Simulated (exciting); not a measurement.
Consider SiO2 (Quartz), space group P3_121.

```cif
data_structure
_symmetry_space_group_name_H-M 'P 1'
_symmetry_Int_Tables_number 1
_cell_length_a 4.9158
_cell_length_b 4.9158
_cell_length_c 5.4091
_cell_angle_alpha 90.000
_cell_angle_beta 90.000
_cell_angle_gamma 120.000
_cell_volume 113.20
loop_
_atom_site_label
_atom_site_type_symbol
_atom_site_fract_x
_atom_site_fract_y
_atom_site_fract_z
_atom_site_occupancy
Si1 Si 0.46970 0.46970 0.00000 1
Si2 Si 0.00000 0.53030 0.66667 1
Si3 Si 0.53030 0.00000 0.33333 1
O4 O 0.85380 0.26800 0.45233 1
O5 O 0.73200 0.58580 0.78567 1
O6 O 0.41420 0.14620 0.11900 1
O7 O 0.26800 0.85380 0.54767 1
O8 O 0.58580 0.73200 0.21433 1
O9 O 0.14620 0.41420 0.88100 1
```

Absorber: atom 4, with 2 Si at 1.61 Å (bent, 144°, site symmetry 1). Method: exciting, all-electron LAPW+lo, LDA, exchange and screened direct term (singlet BSE), 3×3×3 shifted k points, 38 conduction bands, |G+q| up to 3 bohr⁻¹, full RPA screening with nempty = 70, Lorentzian half width 0.45 eV.

Q: What does the O K spectrum look like, and is there a bound core exciton?

Bound core exciton? Yes on this mesh: the first bright state (over 5 % of the brightest) lies at -1.58 eV from the Kohn–Sham onset and at -2.02 eV from the lowest bare transition of its own mesh. Maxima (height): 0.4 eV (1.00), 7.1 eV (0.20) and 9.6 eV (0.15).

Energy from the Kohn–Sham onset, core level to the lowest empty state found on the meshes used; Im ε in relative units:

```
E (eV)  Im ε
  -4.0  0.02
  -3.5  0.03
  -3.0  0.04
  -2.5  0.06
  -2.0  0.10
  -1.5  0.16
  -1.0  0.24
  -0.5  0.52
   0.0  0.88
   0.5  0.99
   1.0  0.76
   1.5  0.66
   2.0  0.50
   2.5  0.41
   3.0  0.34
   3.5  0.31
   4.0  0.30
   4.5  0.25
   5.0  0.21
   5.5  0.17
   6.0  0.16
   6.5  0.17
   7.0  0.20
   7.5  0.20
   8.0  0.17
   8.5  0.14
   9.0  0.14
   9.5  0.15
  10.0  0.14
  10.5  0.12
  11.0  0.11
  11.5  0.10
  12.0  0.10
  12.5  0.09
  13.0  0.09
  13.5  0.09
  14.0  0.08
  14.5  0.08
  15.0  0.07
  15.5  0.07
  16.0  0.07
  16.5  0.08
```

A mesh of 27 points doesn't converge binding energies, and fine structure above the first lines is partly noise of the mesh. The kernel cutoff is low for a compact core orbital, so the effect of exchange is a lower bound. The zero comes from the unshifted 3×3×3 ground-state mesh; it is exact only where the band minimum lies on that mesh. The Kohn–Sham onset, 505 eV, is no photon energy: the scale needs a rigid shift. Bands and screening come from semilocal DFT, whose small gap overscreens. Vibrations and energy-dependent lifetimes are left out. The structure is a published determination, not relaxed.

Measured cost of this study's runs, whether or not they are used above (exciting, LDA, LAPW, SiO2, 9 atoms, k-mesh 3×3×3), all on 4 MPI ranks of Intel Xeon at 2.70GHz, shared host:

| run | empty bands | runs | wall time |
| --- | --- | --- | --- |
| SCF | – | 2 | 5.2 to 6 min each |
| core-level BSE | 38 | 1 | 26 min |

Each time is that of one step. Some steps read the files of earlier runs, which need not all be listed here.

[Banner, clock and machine lines of the logs are left out without a mark of their own.]

[Logs are printed without paths, hosts, clocks, repeated set-up lines and the standing remarks that a program may print on its own settings, such as how far it seeks lower states.]

[Hosts, paths, dates, database ids (printed as entryN), source tags and the programs' standing remarks are cut or masked in the printed files.]
